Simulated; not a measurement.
# Where V_N puts its levels in the gap of AlN (F-43m)

Wanted: the transition levels of a vacancy in AlN (F-43m), from a cell of 54 host atoms with 1 N taken out.

Main program and level: unnamed code; place-levels on r2SCAN runs: charge-transition levels and formation energies with image-charge correction and potential alignment at the atomic sites.

**1. Set-up**

The cell holds 53 atoms: 27 Al and 26 N. Cell: a = 9.270 Å, b = 9.270 Å, c = 9.270 Å, α = 60.0°, β = 60.0°, γ = 60.0°. It derives from AlN (space group F-43m). Nearest the centre at fractional (0.417, 0.417, 0.417): Al27 at 1.89 Å, Al44 at 1.89 Å, Al28 at 1.89 Å, Al32 at 1.89 Å, N16 at 3.09 Å, N26 at 3.09 Å, N45 at 3.09 Å, N12 at 3.09 Å.

Structure file:

```xyz
53
Lattice="0.0000 6.5546 6.5546 6.5546 0.0000 6.5546 6.5546 6.5546 0.0000" Properties=species:S:1:pos:R:3 pbc="T T T"
Al    0.0000    0.0000    0.0000
N     1.0924    1.0924    1.0924
Al    2.1849    2.1849    0.0000
N     3.2773    3.2773    1.0924
Al    4.3698    4.3698    0.0000
N     5.4622    5.4622    1.0924
Al    2.1849    0.0000    2.1849
N     3.2773    1.0924    3.2773
Al    4.3698    2.1849    2.1849
N     5.4622    3.2773    3.2773
Al    6.5546    4.3698    2.1849
N     7.6471    5.4622    3.2773
Al    4.3698    0.0000    4.3698
N     5.4622    1.0924    5.4622
Al    6.5546    2.1849    4.3698
N     7.6471    3.2773    5.4622
Al    8.7395    4.3698    4.3698
N     9.8320    5.4622    5.4622
Al    0.0000    2.1849    2.1849
N     1.0924    3.2773    3.2773
Al    2.1849    4.3698    2.1849
N     3.2773    5.4622    3.2773
Al    4.3698    6.5546    2.1849
N     5.4622    7.6471    3.2773
Al    2.1849    2.1849    4.3698
N     3.2773    3.2773    5.4622
Al    4.3698    4.3698    4.3698
Al    6.5546    6.5546    4.3698
N     7.6471    7.6471    5.4622
Al    4.3698    2.1849    6.5546
N     5.4622    3.2773    7.6471
Al    6.5546    4.3698    6.5546
N     7.6471    5.4622    7.6471
Al    8.7395    6.5546    6.5546
N     9.8320    7.6471    7.6471
Al    0.0000    4.3698    4.3698
N     1.0924    5.4622    5.4622
Al    2.1849    6.5546    4.3698
N     3.2773    7.6471    5.4622
Al    4.3698    8.7395    4.3698
N     5.4622    9.8320    5.4622
Al    2.1849    4.3698    6.5546
N     3.2773    5.4622    7.6471
Al    4.3698    6.5546    6.5546
N     5.4622    7.6471    7.6471
Al    6.5546    8.7395    6.5546
N     7.6471    9.8320    7.6471
Al    4.3698    4.3698    8.7395
N     5.4622    5.4622    9.8320
Al    6.5546    6.5546    8.7395
N     7.6471    7.6471    9.8320
Al    8.7395    8.7395    8.7395
N     9.8320    9.8320    9.8320
```

Screening for the image-charge correction: ε∞ = 4.64, ε0 = 8.52, computed on the host (DFPT, PBEsol, on the r2SCAN cell), and a cell off the functional's own equilibrium shifts the ionic part.

The cell's shortest repeat is 9.3 Å.

**2. What was run first**

Levels follow from differences of total energies between charge states, each relaxed by itself.

Random displacements of about 0.05 Å break the site symmetry at the start, so that the relaxation can reach a distorted minimum if there is one. Forces are taken at one point at (¼, ¼, ¼). The cell holds 1 electron more than the neutral one, with a uniform background that keeps it neutral on the whole.

The sampling was tested on the host first: at the k-points planned (1x1x1 shifted 0.25 0.25 0.25) its energy lies 0.045 eV an atom from the dense-mesh value, so the final energies take a denser sampling.

One of the inputs; charge, spin and start change from state to state.

qm1.relax/input.yaml

```yaml
crystal:
  lattice:
    - [0.0, 2.18487925, 2.18487925]
    - [2.18487925, 0.0, 2.18487925]
    - [2.18487925, 2.18487925, 0.0]
  atoms:
    - { symbol: Al, position: [0.0, 0.0, 0.0] }
    - { symbol: "N", position: [0.25, 0.25, 0.25] }
  supercell: [3, 3, 3]
  defects: [{ vacancy: 27 }]
total_charge: -1
basis:
  ecutwfc: 500
  xc_grid: 2
hamiltonian:
  xc: r2scan
kpoints:
  mp_grid: { grid: [1, 1, 1], shift: [0.25, 0.25, 0.25] }
scf:
  occupations: { method: fixed }
  max_iter: 60
output:
  forces: true
  charged_corrections: { epsilon: 4.64, static_epsilon: 8.52 }
relax:
  f_tol: 0.02
  max_steps: 80
  random_displacement: { amplitude: 0.05, seed: 1735 }
checkpoint:
  write: "../qm1.relax.run"
  compress: false
  write_wavefunctions: true
  write_every: 100000
```

Started as:

```
dft run input.yaml --threads 4 --pin off --max-ram 7536MiB --backend cpu --events-out ev --progress --plain --runs-dir out
```

Defect states can disperse in a cell of this size, so the energy is taken again at a 2×2×2 shifted mesh, on the relaxed structure.

The run of this state that the levels use, under r2SCAN:

qm1.point/input.yaml

```yaml
crystal:
  checkpoint: "../qm1.relax.run"
  host: checkpoint
total_charge: -1
basis:
  ecutwfc: 500
  xc_grid: 2
hamiltonian:
  xc: r2scan
kpoints:
  mp_grid: { grid: [2, 2, 2], shift: [0.5, 0.5, 0.5] }
scf:
  occupations: { method: fermi_dirac, width: 0.01 }
  max_iter: 60
output:
  forces: true
  eigenvalues: true
  charged_corrections:
    epsilon: 4.64
    static_epsilon: 8.52
    defect_position: [0.416667, 0.416667, 0.416667]
  eigenstates: { localisation: true }
  populations: true
  band_densities: [{ bands: [v1, v1] }, { bands: [c1, c1] }]
  write_density: true
  write_potential: true
  volumetric_format: npy
  elf: true
checkpoint:
  read: "../qm1.relax.run"
  write: "../qm1.point.run"
  compress: false
  write_wavefunctions: false
  write_every: 100000
```

Relaxations under r2SCAN at one point at (¼, ¼, ¼); times on 4 threads of Arm Neoverse V1, shared host:

| charge | moment (μB) | occupations | outcome | steps | largest displacement against the far atoms (Å) | time |
| --- | --- | --- | --- | --- | --- | --- |
| −1 | 0 | fixed | converged | 9 | 0.19 | 73 s |
| 0 | 1 | fixed | converged | 7 | 0.10 | 2.5 min |
| +1 | 0 | fixed | converged | 6 | 0.07 | 50 s |
| +2 | 1 | fixed | converged | 9 | 0.22 | 3.1 min |
| +3 | 0 | fixed | converged | 8 | 0.38 | 76 s |

Single points under r2SCAN at a 2×2×2 shifted mesh; times on 4 threads of Arm Neoverse V1, shared host:

```
charge  moment (μB)  occupations    outcome     time
    −1            0  fermi-dirac  converged     47 s
     0            1  fermi-dirac  converged  2.1 min
    +1            0  fermi-dirac  converged     50 s
    +2            1  fermi-dirac  converged  1.9 min
    +3            0  fermi-dirac  converged     45 s
```

Distances (Å) from the ideal centre to the nearest atoms after relaxation with r2SCAN:

```csv
charge,moment (μB),1.,2.,3.,4.,5.,6.
−1,0,Al 1.80,Al 1.84,Al 1.84,Al 1.88,N 3.02,N 3.03
0,1,Al 1.86,Al 1.89,Al 1.89,Al 1.91,N 3.05,N 3.05
+1,0,Al 1.96,Al 1.96,Al 1.96,Al 1.96,N 3.08,N 3.08
+2,1,Al 2.10,Al 2.11,Al 2.11,Al 2.11,N 3.08,N 3.08
+3,0,Al 2.26,Al 2.27,Al 2.27,Al 2.28,N 3.08,N 3.08
```

**3. Placing the levels, r2SCAN**

A charged cell interacts with its images and the background, and its potential has another zero than the host's. place-levels removes the first by a point-charge model, screened by the static dielectric constant since the ions have relaxed around the charge, and the second by comparing potentials at atoms far from the defect.

The host is a run of the defect-free crystal in the same cutoffs, grids and k-points, so that basis and sampling errors cancel in part in the differences. The host is run in a cell of 2 atoms on a matching mesh. Its band edges are searched through the zone by a band path, so the gap is smaller than, or equal to, that on the mesh. Chemical potentials are energies per atom of N (N2 molecule), run with the same functional and cutoff.

levels.point.yaml

```yaml
host:
  run: host.point.run
states: [qm1.point.run, q0_M1.point.run, qp1.point.run, qp2_M1.point.run, qp3.point.run]
geometry_from:
  qm1.point.run: qm1.relax.run
  q0_M1.point.run: q0_M1.relax.run
  qp1.point.run: qp1.relax.run
  qp2_M1.point.run: qp2_M1.relax.run
  qp3.point.run: qp3.relax.run
  host.point.run: host.relax.run
chemical_potentials:
  "N":
    energy: -384.812052
    dataset: "<sha256 of the dataset>"
epsilon: 4.64
static_epsilon: 8.52
vertical:
  - { from: qm1.point.run, to: qm1.point_neutral.run }
  - { from: qp1.point.run, to: qp1.point_neutral.run }
  - { from: qp2_M1.point.run, to: qp2_M1.point_neutral.run }
  - { from: qp3.point.run, to: qp3.point_neutral.run }
```

Started as:

```
dft place-levels levels.point.yaml -- --threads 4 --pin off --max-ram 7536MiB
```

Numbers of over 12 decimals in the logs are rounded to 6 here.

Log:

```text
[... repeated set-up lines and file paths are left out, and long positions are rounded to six places ...]
(+3/+2) 0.211 eV beneath the valence edge, in the valence band
(+2/+1) 0.390 eV above the valence edge, 3.536 eV under the conduction edge
(+1/0) 3.597 eV above the valence edge, 0.329 eV under the conduction edge
(0/-1) 4.343 eV above the valence edge, in the conduction band
formation energy of charge +3: +2.552 eV with the Fermi level at the valence edge
formation energy of charge +2: +2.341 eV with the Fermi level at the valence edge
formation energy of charge +1: +2.732 eV with the Fermi level at the valence edge
formation energy of charge 0: +6.328 eV with the Fermi level at the valence edge
formation energy of charge -1: +10.671 eV with the Fermi level at the valence edge
vertical -1 to 0: no energy, since no alignment is typed
  the change from vertical[0].from (qm1.point.run) to vertical[0].to (qm1.point_neutral.run): by its potential at epsilon 4.64 it stands at 0.415 0.419 0.414, with an rms radius of about 2.2 Å (1.3 1.2 1.3 Å across the planes of the cell's vectors); [...]
vertical +1 to 0: no energy, since no alignment is typed
  the change from vertical[1].from (qp1.point.run) to vertical[1].to (qp1.point_neutral.run): by its potential at epsilon 4.64 it stands at 0.412 0.414 0.412, with an rms radius of about 3.0 Å (1.7 1.8 1.7 Å across the planes of the cell's vectors); [...]
vertical +2 to 0: no energy, since no alignment is typed
  the change from vertical[2].from (qp2_M1.point.run) to vertical[2].to (qp2_M1.point_neutral.run): by its potential at epsilon 4.64 it stands at 0.399 0.398 0.399, with an rms radius of about 2.6 Å (1.5 1.5 1.5 Å across the planes of the cell's vectors); [...]
vertical +3 to 0: no energy, since no alignment is typed
  the change from vertical[3].from (qp3.point.run) to vertical[3].to (qp3.point_neutral.run): by its potential at epsilon 4.64 it stands at 0.396 0.395 0.395, with an rms radius of about 2.0 Å (1.2 1.2 1.2 Å across the planes of the cell's vectors); [...]
  edges by r2scan, gap 3.926 eV; the host is sampled to repeats of 18.54 Å
  the defect's cells are sampled to repeats of 18.54 Å, like sampling
  charge +3: -24700.5534 eV with its correction of +1.865 eV, at epsilon 8.52, aligned at sites: -0.2649 eV, mean over 19 atomic sites at or beyond 4.63 Å from the host's site at [0.4168, 0.4168, 0.4168] by the defect at [0.4167, 0.4167, 0.4167], with [...]
  charge +2: -24694.0586 eV with its correction of +0.764 eV, at epsilon 8.52, aligned at sites: -0.2090 eV, mean over 19 atomic sites at or beyond 4.63 Å from the host's site at [0.4168, 0.4168, 0.4168] by the defect at [0.4167, 0.4167, 0.4167], with [...]
  charge +1: -24686.9622 eV with its correction of +0.126 eV, at epsilon 8.52, aligned at sites: -0.1696 eV, mean over 19 atomic sites at or beyond 4.63 Å from the host's site at [0.4168, 0.4168, 0.4168] by the defect at [0.4167, 0.4167, 0.4167], with [...]
  charge 0: +0.000 eV for its dipole among its images, +0.000 omitted
  charge -1: -24665.6105 eV with its correction of +0.382 eV, at epsilon 8.52, aligned at sites: -0.0862 eV, mean over 19 atomic sites at or beyond 4.63 Å from the host's site at [0.4168, 0.4168, 0.4168] by the defect at [0.4167, 0.4167, 0.4167], with [...]
  of states[4] (qp3.point.run): it parts from the run that its charge is read beside by 3 carriers, of which the mean alone is read, by its potential at epsilon 4.64, taken for that of held ions (one typed too small widens it): that is narrow, but one of them [...]
  of states[3] (qp2_M1.point.run): it parts from the run at its places by a charge that spreads by about 1.5 Å along one vector (1.3 Å or more is wide), by its potential at epsilon 4.64, taken for that of held ions (one typed too small widens it), where the [...]
  of states[2] (qp1.point.run): it parts from the run at its places by a charge that spreads by about 1.8 Å along one vector (1.3 Å or more is wide), by its potential at epsilon 4.64, taken for that of held ions (one typed too small widens it), where the cell [...]
  of states[1] (q0_M1.point.run): stability_check_not_made
  of states[0] (qm1.point.run): it parts from the run at its places by a charge that spreads by about 1.3 Å along one vector (1.3 Å or more is wide), by its potential at epsilon 4.64, taken for that of held ions (one typed too small widens it), where the cell [...]
  of vertical[0].from (qm1.point.run): it parts from the run at its places by a charge that spreads by about 1.3 Å along one vector (1.3 Å or more is wide), by its potential at epsilon 4.64, taken for that of held ions (one typed too small widens it), where [...]
  of vertical[0].to (qm1.point_neutral.run): stability_check_not_made
  of vertical[1].from (qp1.point.run): it parts from the run at its places by a charge that spreads by about 1.8 Å along one vector (1.3 Å or more is wide), by its potential at epsilon 4.64, taken for that of held ions (one typed too small widens it), where [...]
  of vertical[1].to (qp1.point_neutral.run): its moments are held at its close (magnetization.spin_locking), by a field of 0.021 eV a Bohr magneton, and its energy and levels are of the state that this holds: a run that lets them go can end lower
  of vertical[2].from (qp2_M1.point.run): stability_check_not_made; [...]
  of vertical[2].to (qp2_M1.point_neutral.run): its moments are held at its close (magnetization.spin_locking), by a field of 0.181 eV a Bohr magneton, and its energy and levels are of the state that this holds: a run that lets them go can end lower; [...]
  of vertical[3].from (qp3.point.run): its displacements don't fall off away from the defect: farther atoms stand 0.012 Å off the host's places. [...]
  of vertical[3].to (qp3.point_neutral.run): its displacements don't fall off away from the defect: farther atoms stand 0.012 Å off the host's places. [...]
```

The job ended after 0.61 s (4 threads of Arm Neoverse V1, shared host).

Under r2SCAN the gap is 3.93 eV, (+3/+2) -0.21 (outside the gap), (+2/+1) 0.39, (+1/0) 3.60, (0/−1) 4.34 (outside the gap) eV.

Levels between the charges placed, in eV above the valence top:

|  | gap (eV) | (+3/+2) | (+2/+1) | (+1/0) | (0/−1) |
| --- | --- | --- | --- | --- | --- |
| r2SCAN | 3.93 | -0.21 | 0.39 | 3.60 | 4.34 |

Corrections by state:

| charge | moment (μB) | image terms and alignment (eV) | band filling (eV) | ε used | over the lowest of its charge, as the program ranks them, band filling apart (eV) |
| --- | --- | --- | --- | --- | --- |
| +3 | 0.0 | 1.865 | - | 8.52 | 0.000 |
| +2 | 1.0 | 0.764 | - | 8.52 | 0.000 |
| +1 | 0.0 | 0.126 | - | 8.52 | 0.000 |
| 0 | 1.0 | 0.000 | - | - | 0.000 |
| −1 | 0.0 | 0.382 | - | 8.52 | 0.000 |

The charged structures listed were also run neutral, and place-levels reads from each pair, by the potential or the spins, how wide the charge is by which they differ; that can be the carrier of either run.

```csv
charge,rms radius (Å),spread where it is widest against the cell (Å),wide from (Å),reading
+3,2.0,1.18,1.31,narrow
+2,2.6,1.48,1.31,wide
+1,3.0,1.78,1.31,wide
−1,2.2,1.32,1.31,wide
```

The neutral runs of these pairs need not share the spin of the lowest neutral state, and very wide values only mean spread over the cell.

From the program's caveats on the states, each cut to its opening words:

- charge +3: it parts from the run that its charge is read beside by 3 carriers, of which the mean alone is read, by its potential at epsilon 4.64, taken for that of held [...]
- charge +3: its alignment with the host at atomic sites is doubtful: the mean over the far sites moves by -0.4335 eV from their farther parts to their nearer, more than [...]
- charge +3: its displacements don't fall off away from the defect: farther atoms stand 0.012 Å off the host's places
- charge +2 (1 μB): it parts from the run at its places by a charge that spreads by about 1.5 Å along one vector (1.3 Å or more is wide), by its potential at epsilon 4.64, taken [...]
- charge +2 (1 μB): its alignment with the host at atomic sites is doubtful: the mean over the far sites moves by -0.2784 eV from their farther parts to their nearer, more than [...]
- charge +2 (1 μB), 0 (1 μB): flagged: stability check not made
- charge +1: it parts from the run at its places by a charge that spreads by about 1.8 Å along one vector (1.3 Å or more is wide), by its potential at epsilon 4.64, taken [...]
- charge +1: its alignment with the host at atomic sites is doubtful: the mean over the far sites moves by -0.1506 eV from their farther parts to their nearer, more than [...]
- charge −1: it parts from the run at its places by a charge that spreads by about 1.3 Å along one vector (1.3 Å or more is wide), by its potential at epsilon 4.64, taken [...]
- charge −1: the host's ions (past the first shell or, of a walk that freed a part, those that it held) aren't shown at rest: they stand up to 0.074 Å off their sites, 0.74 [...]

The host's formation energy from the elements is -1.604 eV per atom; it sets how far the chemical potentials can move.

Limit set by the element alone; other compounds of these elements are not counted. Chemical potentials from the elements' reference states: Al 0.00 eV, N -3.21 eV. Formation energy by charge state (Al-rich; gap 3.93 eV):

```csv
charge,at valence top (eV),at conduction bottom (eV),correction included (eV)
+3,-0.66,11.12,1.87
+2,-0.87,6.98,0.76
+1,-0.48,3.45,0.13
0,3.12,3.12,0.00
−1,7.46,3.54,0.38
```

```json
{"Fermi level (eV)": "0.00", "lowest formation energy (eV)": "-0.87"}
{"Fermi level (eV)": "0.36", "lowest formation energy (eV)": "-0.15"}
{"Fermi level (eV)": "0.71", "lowest formation energy (eV)": "0.24"}
{"Fermi level (eV)": "1.07", "lowest formation energy (eV)": "0.59"}
{"Fermi level (eV)": "1.43", "lowest formation energy (eV)": "0.95"}
{"Fermi level (eV)": "1.78", "lowest formation energy (eV)": "1.31"}
{"Fermi level (eV)": "2.14", "lowest formation energy (eV)": "1.67"}
{"Fermi level (eV)": "2.50", "lowest formation energy (eV)": "2.02"}
{"Fermi level (eV)": "2.86", "lowest formation energy (eV)": "2.38"}
{"Fermi level (eV)": "3.21", "lowest formation energy (eV)": "2.74"}
{"Fermi level (eV)": "3.57", "lowest formation energy (eV)": "3.09"}
{"Fermi level (eV)": "3.93", "lowest formation energy (eV)": "3.12"}
```

Limit set by the element alone; other compounds of these elements are not counted. Chemical potentials from the elements' reference states: N 0.00 eV, Al -3.21 eV. Formation energy by charge state (N-rich; gap 3.93 eV):

```
charge  at valence top (eV)  at conduction bottom (eV)  correction included (eV)
    +3                 2.55                      14.33                      1.87
    +2                 2.34                      10.19                      0.76
    +1                 2.73                       6.66                      0.13
     0                 6.33                       6.33                      0.00
    −1                10.67                       6.75                      0.38
```

```csv
Fermi level (eV),lowest formation energy (eV)
0.00,2.34
0.36,3.05
0.71,3.44
1.07,3.80
1.43,4.16
1.78,4.51
2.14,4.87
2.50,5.23
2.86,5.59
3.21,5.94
3.57,6.30
3.93,6.33
```

**4. The same at the relaxations' own k-points**

The relaxations' own energies give the levels at their sampling, for comparison.

levels.relax_mesh.yaml

```yaml
host:
  run: host.relax.run
states: [qm1.relax.run, q0_M1.relax.run, qp1.relax.run, qp2_M1.relax.run, qp3.relax.run]
chemical_potentials:
  "N":
    energy: -384.812052
    dataset: "<sha256 of the dataset>"
```

Started as:

```
dft place-levels levels.relax_mesh.yaml -- --threads 4 --pin off --max-ram 7536MiB
```

Log:

```text
(+3/+2) 0.501 eV beneath the valence edge, in the valence band
(+2/+1) 0.127 eV above the valence edge, 3.750 eV under the conduction edge
(+1/0) 3.682 eV above the valence edge, 0.195 eV under the conduction edge
(0/-1) 4.399 eV above the valence edge, in the conduction band
formation energy of charge +3: +2.532 eV with the Fermi level at the valence edge
formation energy of charge +2: +2.032 eV with the Fermi level at the valence edge
formation energy of charge +1: +2.159 eV with the Fermi level at the valence edge
formation energy of charge 0: +5.842 eV with the Fermi level at the valence edge
formation energy of charge -1: +10.241 eV with the Fermi level at the valence edge
  edges by r2scan, gap 3.877 eV; the host is sampled to repeats of 9.27 Å
[... the lines on each state left out ...]
```

Run time: 0.17 s. Hardware: 4 threads.

Levels between neighbouring charges, in eV above the valence top:

```csv
,gap (eV),(+3/+2),(+2/+1),(+1/0),(0/−1)
"one point at (¼, ¼, ¼)",3.88,-0.50,0.13,3.68,4.40
a 2×2×2 shifted mesh,3.93,-0.21,0.39,3.60,4.34
```

Going from one point at (¼, ¼, ¼) to a 2×2×2 shifted mesh moves the levels that carry no band-filling term by up to 0.29 eV and formation energies against the elements by up to 0.57 eV.

(Part 1 of 2 ends here.)

[Logs are printed without paths, hosts, clocks, repeated set-up lines and the standing remarks that a program may print on its own settings, such as how far it seeks lower states.]

[Hosts, paths, dates, database ids (printed as entryN), source tags and the programs' standing remarks are cut or masked in the printed files.]

[Where a table of states has a column of steps, it counts the stored structures, which are thinned; the runs took as many ionic steps or more.]

[A defect's name tells the site on which it was built; relaxed atoms can leave that site.]

[For some hosts the program warned that the k-mesh of the response run may be too coarse for force constants and the static dielectric constant; such warnings are not shown here.]
